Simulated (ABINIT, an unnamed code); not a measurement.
# SrCl2 (Fm-3m): one GW calculation in two programs, part 2 of 2

At matched settings, how closely do two programs agree for SrCl2 (Fm-3m)?

ABINIT 10.8.3.22 (patched build) and the unnamed code; PBE and many-body steps on it, plane waves. Known limits of the many-body steps: not at the basis limit; no spin-orbit coupling; coarse k mesh.

So far. Step 3 (Screening, 2×2×2 mesh, 68 bands, screening to 114.3 eV): Local fields lower ε∞ by 15 %. On a Γ-centred mesh this coarse the value itself is usually too large, while a short band sum pulls it down. Step 4 (ABINIT, norm-conserving, Godby-Needs plasmon pole): The gap on the mesh goes from 5.34 eV to 7.26 eV, a correction of +1.92 eV.

### Step 6. ABINIT, norm-conserving, contour deformation

This step: G0W0 on PBE, plane waves, norm-conserving pseudopotentials.

run.abi

```
acell 3*1.0 Angstrom
rprim 
  -0.000000000000 3.488350000000 3.488350000000
  3.488350000000 -0.000000000000 3.488350000000
  3.488350000000 3.488350000000 -0.000000000000
ntypat 2
znucl 38 17
natom 3
typat 1 2 2
xred 
  0.000000000000 0.000000000000 0.000000000000
  0.250000000000 0.250000000000 0.250000000000
  0.750000000000 0.750000000000 0.750000000000
pp_dirpath "pseudos"
pseudos "Sr.upf, Cl.upf"
ecut 28
ngkpt 2 2 2
nshiftk 1
shiftk 0 0 0
kptopt 1
chksymbreak 0
istwfk *1
occopt 1
irdwfk 1
optdriver 4
nband 68
gwcalctyp 2
ecutsigx 28
symsigma 1
nkptgw 2
kptgw 
  0.5000000000 0.5000000000 0.0000000000
  0.0000000000 0.0000000000 0.0000000000
bdgw 
  10 14
  10 15
ecuteps 4.2
irdscr 1
indata_prefix "in"
outdata_prefix "out"
tmpdata_prefix "tmp"
```

Run with:

```sh
> abinit run.abi > log
```

Numbers of over 12 decimals in the logs are rounded to 6 here.

Log:

```text
.Version 10.8.3.22 of ABINIT. v10.8.2 released Aug 2026.

 Symmetries : space group Fm -3 m (#225); Bravais cF (face-center cubic)
[... echo of the input left out ...]
== DATASET  1 ==================================================================
-   mpi_nproc: 1, omp_nthreads: -1 (-1 if OMP is not activated)

--- !DatasetInfo
iteration_state: {dtset: 1, }
dimensions: {natom: 3, nkpt: 3, mband: 68, nsppol: 1, nspinor: 1, nspden: 1, mpw: 4088, }
cutoff_energies: {ecut:  28.0, pawecutdg:  -1.0, }
electrons: {nelect:   2.40000000E+01, charge:   0.00000000E+00, occopt:   1.00000000E+00, tsmear:   1.00000000E-02, }

 SIGMA: Calculation of the GW corrections

 Based on a program developped by R.W. Godby, V. Olevano, G. Onida, and L. Reining.
 Incorporated in ABINIT by V. Olevano, G.-M. Rignanese, and M. Torrent.
.Using double precision arithmetic ; gwpc =  8

[... cell and pseudopotentials left out ...]
--------------------------------------------------------------------------------

 ==== K-mesh for the wavefunctions ====
 Number of points in the irreducible wedge :     3
[... list of points left out ...]
 Together with 48 symmetry operations and time-reversal symmetry
 yields     8 points in the full Brillouin Zone.

 ==== Q-mesh for screening function ====
 Number of points in the irreducible wedge :     3
[... list of points left out ...]
 Together with 48 symmetry operations and time-reversal symmetry
 yields     8 points in the full Brillouin Zone.

 vcoul_init : cutoff-mode = AUXILIARY_FUNCTION
 q-points for optical limit:   1
     1)      0.000010    0.000020    0.000030
 setmesh: FFT mesh size selected  =    45x   45x   45
          total number of points  =        91125

 Number of electrons calculated from density =   24.0000; Expected =   24.0000
[...]
number of omega for Sigma on real axis              0
 max omega for Sigma on real axis  [eV]           0.00
 zcut for avoiding poles [eV]                     0.10

 EPSILON^-1 parameters (SCR file):
 dimension of the eps^-1 matrix on file            259
 dimension of the eps^-1 matrix used               259
 number of plane-waves for wavefunctions          4015
 number of bands                                    68
 number of q-points in IBZ                           3
 number of frequencies                              24
 number of real frequencies                         16
 number of imag frequencies                          8

 matrix elements of self-energy operator (all in [eV])

 Perturbative Calculation

--- !SelfEnergy_ee
iteration_state: {dtset: 1, }
kpoint     : [   0.500,    0.500,    0.000, ]
spin       : 1
KS_gap     :    5.512
QP_gap     :    7.826
Delta_QP_KS:    2.314
data: !SigmaeeData |
     Band     E0 <VxcDFT>   SigX SigC(E0)      Z dSigC/dE  Sig(E)    E-E0       E
       10   1.271 -14.390 -18.136   2.508   0.805  -0.243 -15.386  -0.996   0.276
       10   0.000   0.000   0.000  -0.000   0.000   0.000  -0.000  -0.000  -0.000
       11   1.271 -14.390 -18.136   2.508   0.805  -0.243 -15.386  -0.996   0.276
[...]
--- !SelfEnergy_ee
iteration_state: {dtset: 1, }
kpoint     : [   0.000,    0.000,    0.000, ]
spin       : 1
KS_gap     :    5.677
QP_gap     :    7.650
Delta_QP_KS:    1.974
data: !SigmaeeData |
     Band     E0 <VxcDFT>   SigX SigC(E0)      Z dSigC/dE  Sig(E)    E-E0       E
[...]
15   7.776  -9.730  -4.691  -2.939   0.854  -0.172  -7.938   1.792   9.568
       15   0.000   0.000   0.000  -0.000   0.000   0.000  -0.000  -0.000  -0.000

== END DATASET(S) ==============================================================
================================================================================

 -outvars: echo values of variables after computation  --------
           etotal      0.0000000000E+00
            nband          68
             nkpt           3
          spgroup         225
 [... the other variables as echoed above ...]

 Calculation completed.
```

Numbers from this step:

| Property | Result |
| --- | --- |
| G0W0 gap on the points computed | 7.252 eV |
| starting gap on the mesh | 5.343 eV |
| k of the valence top | 0.5, 0.5, 0 |
| k of the conduction bottom | 0, 0, 0 |
| Z at the valence top | 0.804 |
| Z at the conduction bottom | 0.861 |
| least direct G0W0 gap on the computed points | 7.65 eV |

Against G0W0 in ABINIT (2×2×2 mesh, 68 bands, screening to 114.3 eV, Godby-Needs plasmon pole), the gap moves by −0.009 eV.

### Step 7. The unnamed code, norm-conserving, Godby-Needs plasmon pole

This step: unnamed code; G0W0 on PBE, plane waves, norm-conserving pseudopotentials.

G0W0 replaces the xc potential by the self-energy, built once from these orbitals. Only a window of levels is corrected, while the sums run over the empty bands that the input names.

input.yaml

```yaml
crystal:
  lattice:
    - [0.0, 3.48835, 3.48835]
    - [3.48835, 0.0, 3.48835]
    - [3.48835, 3.48835, 0.0]
  atoms:
    - { symbol: Sr, position: [0.0, 0.0, 0.0] }
    - { symbol: Cl, position: [0.25, 0.25, 0.25] }
    - { symbol: Cl, position: [0.75, 0.75, 0.75] }
kpoints:
  mp_grid: { grid: [2, 2, 2] }
hamiltonian:
  xc: pbe
  pseudopotentials: { kind: nc, accuracy: standard }
scf:
  occupations: { method: fixed }
gw:
  n_empty_bands: 56
  ecut_chi: 114.29
  qp_bands: [v2, c2]
  qp_kpoints: [[0.5, 0.5, 0.0], [0.0, 0.0, 0.0]]
  screening: { model: godby_needs }
  pair_densities: pseudo
  plasmon_pole_fit_frequency: 19.7432
basis:
  ecutwfc: 761.92
```

Run with:

```sh
> dft run input.yaml --threads 1 --pin off --max-ram 1382MiB --backend cpu --events-out ev --progress --plain --runs-dir out
```

Log:

```text
Warning: basis.ecutwfc = 761.92 eV is below the records' recommended 925.187132 eV, and the density's cutoff is lower with it unless basis.ecutrho_ratio is high enough to keep the records' density cutoff: compare with a run at a higher cutoff
Engine: dft, aarch64-unknown-linux-gnu
Pseudopotentials: kind: nc
Pseudopotential: Sr, nc, valence charge 10, recommended cutoff 925.187132 eV (normal), Sr.nc.paw (PseudoDojo's, or run here from an input of PseudoDojo's; its table is named by hamiltonian.pseudopotentials.accuracy)
Pseudopotential: Cl, nc, valence charge 7, recommended cutoff 789.130201 eV (normal), Cl.nc.paw (PseudoDojo's, or run here from an input of PseudoDojo's; its table is named by hamiltonian.pseudopotentials.accuracy)
Functional definition: PBE
  parameter kappa = 0.804
  parameter beta = 0.066725
  exchange = pbe_x(kappa = kappa, mu = beta*pi^2/3)
  correlation = pbe_c(beta = beta)
Crystal: 3 atoms, lattice volume = 84.897 Å³
Basis set: ecut = 761.92 eV, 4015 PW (Γ)
Bands: 16, of which v1, the nominal top of the filled ones, is band 12 counted from 1 (11 counted from 0)
Symmetry: 48 space group operations
Space group: Fm-3m (ITA 225), of the structure as read, at distance tolerance 4.4e-5 Å
k-points: 3 of 8
Non-local potential: Sr, projectors of the file, l = 0: 2, l = 1: 2, l = 2: 2
Non-local potential: Cl, projectors of the file, l = 0: 2, l = 1: 2, l = 2: 2
Initial density: superposition of atomic densities (chi_scale 0.1, normalization cell, long waves kept (reshape's long-wave potential 0.00 eV rms))
Initial wavefunctions: pseudopotential atomic-orbital guess
Functional: x = pbe(κ = 0.804, μ = 0.219515), c = pbe(β = 0.066725)
SCF iter   1: F=—  HF=-1832.510958 eV  |F-HF|=—  |Δ(HF+E_count)|=         —  Δρ=3.98e-2  dr2=2.48e0  ethr=3.10e-3  ⟨swp⟩=6.3  Hψ=272  notcnv=0  defer=4
preconditioner: auto → none  [insulator: Δε(μ)=4.113 eV  Ē_g=13.436 eV  n_scr=14 (ndim 8)  ℏωp=18.9 eV  f_vac=0.014  ε∞_Penn≈3.0]
SCF iter   2: F=—  HF=-1831.481284 eV  |F-HF|=—  |Δ(HF+E_count)|=    1.03e0  Δρ=1.13e-2  dr2=1.66e-1  ethr=3.10e-3  ⟨swp⟩=5.0  Hψ=143  notcnv=0  defer=2
SCF iter   3: F=—  HF=-1831.456098 eV  |F-HF|=—  |Δ(HF+E_count)|=   2.52e-2  Δρ=4.57e-3  dr2=1.70e-2  ethr=6.91e-4  ⟨swp⟩=3.0  Hψ=77  notcnv=0  defer=5
SCF iter   4: F=—  HF=-1831.463119 eV  |F-HF|=—  |Δ(HF+E_count)|=   7.02e-3  Δρ=1.20e-3  dr2=8.37e-4  ethr=7.10e-5  ⟨swp⟩=5.0  Hψ=102  notcnv=0  defer=5
SCF iter   5: F=—  HF=-1831.464184 eV  |F-HF|=—  |Δ(HF+E_count)|=   1.06e-3  Δρ=1.11e-4  dr2=1.45e-5  ethr=3.49e-6  ⟨swp⟩=3.0  Hψ=82  notcnv=0  defer=5
SCF iter   6: F=—  HF=-1831.464191 eV  |F-HF|=—  |Δ(HF+E_count)|=   6.29e-6  Δρ=1.54e-5  dr2=2.50e-7  ethr=6.05e-8  ⟨swp⟩=2.0  Hψ=81  notcnv=0  defer=5
SCF iter   7: F=-1831.464191 eV  HF=-1831.464191 eV  |F-HF|=9.32e-9  |Δ(HF+E_count)|=   4.96e-8  Δρ=4.07e-6  dr2=1.56e-8  ethr=4.17e-10  ⟨swp⟩=7.7  Hψ=282  notcnv=0
SCF 1 converged in 7 iterations: F = -1831.464191 eV  dr2 = 1.56e-8
NSCF: frozen V_eff on 3 k-points
G₀W₀ screening: q 1/3
[... further progress lines ...]
NSCF: frozen V_eff on 1 k-points
NSCF: frozen V_eff on 1 k-points
SCF converged after 7 iterations
Free energy (F): -1831.464191 eV
Harris-Foulkes:  -1831.464191 eV  (|F-HF|=9.32e-9)
Internal energy: -1831.464191 eV  (E = F + TS)
E sigma→0 (E₀):  -1831.464191 eV
Fermi energy:    3.160777 eV
--- Per-component energies (eV) ---
  E_band       = -145.755280
  E_kinetic    = 554.988629
  E_local      = -1209.440784  (includes V_loc(G=0)·N_el)
  E_nonlocal   = 257.935142
  E_hartree    = 318.082247
  E_xc         = -474.261791
  E_vxc        = -385.403123  (∫ρ·V_xc dr)
  E_ewald      = -1278.767635
  E_smearing   = -0.000000  (= −TS)
  E_closure    = -0.000000  (closes the sum)
  Σ components = -1831.464191   (vs F -1831.464191, Δ=0.00e0)
--- Band table (eV) ---
  k-point 0: bands = [... 8 lower, 1.0408, 2.8259, 2.8259, 2.8259, 8.4935, 9.2520, 9.2520, 12.1242]
  k-point 1: bands = [... 8 lower, 1.6674, 1.8449, 2.1159, 2.1159, 9.8731, 9.8731, 10.6727, 11.0015]
  k-point 2: bands = [... 8 lower, 1.2874, 2.7633, 2.7633, 3.1608, 8.6580, 10.1976, 10.7753, 11.1603]
--- G₀W₀: ω_p = 19.7432 eV, 8 q-points, 56 empty bands' worth ---
  eigenvalues of the whole cell's RPA ε∞ on this k-mesh (on a slab, of 1 + 4πα/V) = 2.8702, 2.8702, 2.8702; static W/v taken at q = 0 is 0.348413
  GN-PPA: 117658/449189 pairs with Re ω̃² < 0 across q-mesh
  bands read: the sum over 68 bands ends inside a degenerate multiplet in 3 slots, whose members it reads at an even weight; the widest, k=0: bands 68 to 70 (counted from 1) at 1/3 each
    ik  band        ε_KS         Σx   Σc(E_QP)       V_xc       Z   E_QP_lin       E_QP  E_QP is
     0    11      2.8259   -19.0606     3.1732   -14.4679  0.8027     1.3915     1.4064  root
     0    12      2.8259   -19.0606     3.1732   -14.4679  0.8027     1.3915     1.4064  root
     0    13      8.4935    -3.6195    -3.3848    -7.7242  0.8538     9.2165     9.2134  root
     0    14      9.2520    -4.6947    -3.4896    -9.7359  0.8499    10.8189    10.8037  root
     2    11      2.7633   -18.8910     3.1196   -14.3853  0.8029     1.3632     1.3772  root
     2    12      3.1608   -19.2753     3.1191   -14.8012  0.8027     1.7924     1.8057  root
     2    13      8.6580    -4.0584    -3.2870    -8.4598  0.8538     9.7797     9.7724  root
     2    14     10.1976    -5.5507    -3.6599   -11.0109  0.8451    12.0194    11.9980  root
```

Run time: 4.7 s. Hardware: 1 thread; peak memory 0.28 GiB.

This step gave:

* G0W0 gap on the points computed: 7.408 eV
* starting gap on the mesh: 5.333 eV
* Z at the valence top: 0.8027
* Z at the conduction bottom: 0.8538
* k of the valence top: 0, -0.5, -0.5
* k of the conduction bottom: 0, 0, 0
* gap by the linearised equation: 7.424 eV

Against G0W0 in ABINIT (2×2×2 mesh, 68 bands, screening to 114.3 eV, Godby-Needs plasmon pole), the gap moves by +0.147 eV.

### Step 8. The unnamed code, PAW, contour deformation

This step: G0W0 on PBE, plane waves, PAW.

input.yaml, the sections that differ from step 7:

```yaml
hamiltonian:
  xc: pbe
gw:
  n_empty_bands: 56
  ecut_chi: 114.29
  qp_bands: [v2, c2]
  qp_kpoints: [[0.5, 0.5, 0.0], [0.0, 0.0, 0.0]]
  screening: { model: contour_deformation }
# crystal, kpoints, scf: as in step 7
# basis: removed
```

Log:

```text
[...]
Crystal: 3 atoms, lattice volume = 84.897 Å³
Basis set: ecut = 420 eV, 1639 PW (Γ)
Bands: 16, of which v1, the nominal top of the filled ones, is band 12 counted from 1 (11 counted from 0)
Symmetry: 48 space group operations
[...]
k-points: 3 of 8
[...]
SCF iter   1: F=—  HF=-5710.685338 eV  |F-HF|=—  |Δ(HF+E_count)|=         —  Δρ=5.05e-4  dr2=2.72e-4  ethr=1.77e-3  ⟨swp⟩=6.0  Hψ=282  notcnv=0  defer=5
[...]
SCF iter   6: F=-5710.685250 eV  HF=-5710.685250 eV  |F-HF|=1.11e-9  |Δ(HF+E_count)|=   6.05e-9  Δρ=3.53e-7  dr2=5.41e-11  ethr=3.89e-12  ⟨swp⟩=5.7  Hψ=212  notcnv=0
SCF 1 converged in 6 iterations: F = -5710.685250 eV  dr2 = 5.41e-11
[...]
NSCF: frozen V_eff on 3 k-points
G₀W₀ screening: q 1/3
[... further progress lines ...]
[...]
SCF converged after 6 iterations
Free energy (F): -5710.685250 eV
[...]
Internal energy: -5710.685250 eV  (E = F + TS)
E sigma→0 (E₀):  -5710.685250 eV
Fermi energy:    3.114905 eV
[...]
--- Band table (eV) ---
  k-point 0: bands = [... 8 lower, 0.9935, 2.7800, 2.7800, 2.7800, 8.4481, 9.2011, 9.2011, 12.0758]
  k-point 1: bands = [... 8 lower, 1.6210, 1.7984, 2.0697, 2.0697, 9.8223, 9.8223, 10.6222, 10.9534]
  k-point 2: bands = [... 8 lower, 1.2409, 2.7173, 2.7173, 3.1149, 8.6087, 10.1475, 10.7239, 11.1095]
--- G₀W₀: contour deformation, 5 samples at zero and on the imaginary axis and 1 off it, 8 q-points, 56 empty bands' worth ---
[...]
0    11      2.7800   -21.2446     3.1958   -16.8344  0.7922     1.5485     1.5657  root
     0    12      2.7800   -21.2446     3.1958   -16.8344  0.7922     1.5485     1.5657  root
     0    13      8.4481    -4.9976    -3.3741    -9.1157  0.8462     9.1970     9.1921  root
     0    14      9.2011    -5.5223    -3.5511   -10.6198  0.8388    10.7728    10.7476  root
     2    11      2.7173   -20.9987     3.1399   -16.6723  0.7923     1.5145     1.5308  root
     2    12      3.1149   -21.5356     3.1372   -17.2551  0.7929     1.9569     1.9716  root
     2    13      8.6087    -4.7939    -3.3204    -9.2433  0.8442     9.7498     9.7376  root
     2    14     10.1475    -6.9453    -3.7236   -12.4698  0.8338    11.9842    11.9482  root
```

Wall time 2.7 s (1 thread); peak memory 0.28 GiB.

Numbers from this step:

* G0W0 gap on the points computed: 7.220 eV
* starting gap on the mesh: 5.333 eV
* Z at the valence top: 0.7929
* Z at the conduction bottom: 0.8462
* k of the valence top: 0, -0.5, -0.5
* k of the conduction bottom: 0, 0, 0
* gap by the linearised equation: 7.240 eV

Against G0W0 in ABINIT (2×2×2 mesh, 68 bands, screening to 114.3 eV, contour deformation), the gap moves by −0.032 eV.

### Step 9. The unnamed code, norm-conserving, contour deformation

This step: G0W0 on PBE, plane waves, norm-conserving pseudopotentials.

input.yaml, as its differences from that of step 8:

```diff
@@ -13,2 +13,3 @@
   xc: pbe
+  pseudopotentials: { kind: nc, accuracy: standard }
 scf:
@@ -21 +22,4 @@
   screening: { model: contour_deformation }
+  pair_densities: pseudo
+basis:
+  ecutwfc: 761.92
```

Log:

```text
[...]
Crystal: 3 atoms, lattice volume = 84.897 Å³
Basis set: ecut = 761.92 eV, 4015 PW (Γ)
Bands: 16, of which v1, the nominal top of the filled ones, is band 12 counted from 1 (11 counted from 0)
Symmetry: 48 space group operations
[...]
k-points: 3 of 8
[...]
0    13      8.4935    -3.6195    -3.3923    -7.7242  0.8459     9.2104     9.2059  root
     0    14      9.2520    -4.6947    -3.5133    -9.7359  0.8388    10.8044    10.7799  root
     2    11      2.7633   -18.8910     3.1401   -14.3853  0.7909     1.3758     1.3978  root
     2    12      3.1608   -19.2753     3.1342   -14.8012  0.7913     1.8004     1.8209  root
     2    13      8.6580    -4.0584    -3.2978    -8.4598  0.8442     9.7732     9.7616  root
     2    14     10.1976    -5.5507    -3.6907   -11.0109  0.8337    12.0016    11.9670  root
[key lines of the parts left out:]
SCF converged after 7 iterations
Free energy (F): -1831.464191 eV
Fermi energy:    3.160777 eV
```

The job ended after 4.3 s (1 thread; peak memory 0.27 GiB).

This step gave:

```
G0W0 gap on the points computed : 7.385 eV
starting gap on the mesh        : 5.333 eV
k of the valence top            : 0, -0.5, -0.5
k of the conduction bottom      : 0, 0, 0
gap by the linearised equation  : 7.410 eV
```

Against G0W0 in ABINIT (2×2×2 mesh, 68 bands, screening to 114.3 eV, contour deformation), the gap moves by +0.133 eV.

### Step 10. The runs together

Times are wall times on the hardware named with each run, good to a factor of about two.

```csv
run,mesh,bands,screening cutoff (eV),DFT gap (eV),gap on the mesh (eV),direct (eV),ε∞ used,time
"ABINIT, norm-conserving, Godby-Needs plasmon pole",2×2×2,68,114.3,5.343,7.261,7.663,2.86,-
"ABINIT, norm-conserving, contour deformation",2×2×2,68,114.3,5.343,7.252,7.650,2.87,-
"unnamed code, norm-conserving, Godby-Needs plasmon pole",2×2×2,68,114.29,5.333,7.408,-,2.87,4.7 s
"unnamed code, PAW, contour deformation",2×2×2,68,114.29,5.333,7.220,-,2.87,2.7 s
"unnamed code, norm-conserving, contour deformation",2×2×2,68,114.29,5.333,7.385,-,2.87,4.3 s
```

### Step 11. What came out

```
ABINIT, norm-conserving, Godby-Needs plasmon pole : 7.261 eV
ABINIT, norm-conserving, contour deformation      : 7.252 eV
unnamed code, norm-conserving, Godby-Needs plasmon pole : 7.408 eV
unnamed code, PAW, contour deformation                  : 7.220 eV
unnamed code, norm-conserving, contour deformation      : 7.385 eV
known limits                                      : not at the basis limit; no spin-orbit coupling; coarse k mesh
```

**Reading.** The unnamed code, norm-conserving, Godby-Needs plasmon pole lies +0.147 eV from ABINIT, norm-conserving, Godby-Needs plasmon pole; the starts differ by −0.010 eV and the shifts by +0.157 eV. The unnamed code solves the quasiparticle equation for its root while ABINIT linearises it; linearised, the unnamed code gives 7.424 eV, +0.163 eV from ABINIT. The unnamed code, PAW, contour deformation lies −0.032 eV from ABINIT, norm-conserving, contour deformation; the starts differ by −0.010 eV and the shifts by −0.022 eV. The unnamed code solves the quasiparticle equation for its root while ABINIT linearises it; linearised, the unnamed code gives 7.240 eV, −0.012 eV from ABINIT. The unnamed code, norm-conserving, contour deformation lies +0.133 eV from ABINIT, norm-conserving, contour deformation; the starts differ by −0.010 eV and the shifts by +0.143 eV. The unnamed code solves the quasiparticle equation for its root while ABINIT linearises it; linearised, the unnamed code gives 7.410 eV, +0.158 eV from ABINIT. Rows with PAW differ in potentials and in the treatment of core-valence exchange; only pairs with norm-conserving files and the same frequency model test the programs themselves. The unnamed code builds its density on the GW mesh itself and its time holds the whole chain; ABINIT read a density from a denser mesh. Bands and cutoff are finite, so the gap is not at the basis limit. The miss can reach some tenths of an eV and take either sign; the mesh is an error of its own. In the G0W0 runs levels were corrected at 2 k points alone, so a gap called «on the mesh» is the least over those, and an edge elsewhere would be missed. The 2×2×2 mesh is coarse for this cell (its supercell is 10 Å along the shortest edge). The RPA ε∞ on it, from the PBE start, is 2.87; such meshes misread the long-range screening, most where the gap is narrow. The many-body steps are scalar-relativistic: spin-orbit coupling is not in them.

[Paths, hosts, dates, memory and timing lines, banners, echoed tables and standing remarks are left out of the program output.]

[Logs are printed without paths, hosts, clocks, repeated set-up lines and the standing remarks that a program may print on its own settings, such as how far it seeks lower states.]

[Runs of the session that timed out or met a known fault of the program may be left out.]

[Hosts, paths, dates, database ids (printed as entryN), source tags and the programs' standing remarks are cut or masked in the printed files.]

[G0W0 gaps are taken among the corrected bands and points alone; a level outside them can change the order at an edge.]

[Where the unnamed code stands beside ABINIT at settings called matched, ABINIT's density can come from a denser mesh and the files from another edition; pairs whose starting gaps differed by over 0.03 eV were left out, so agreement reads better than it is.]
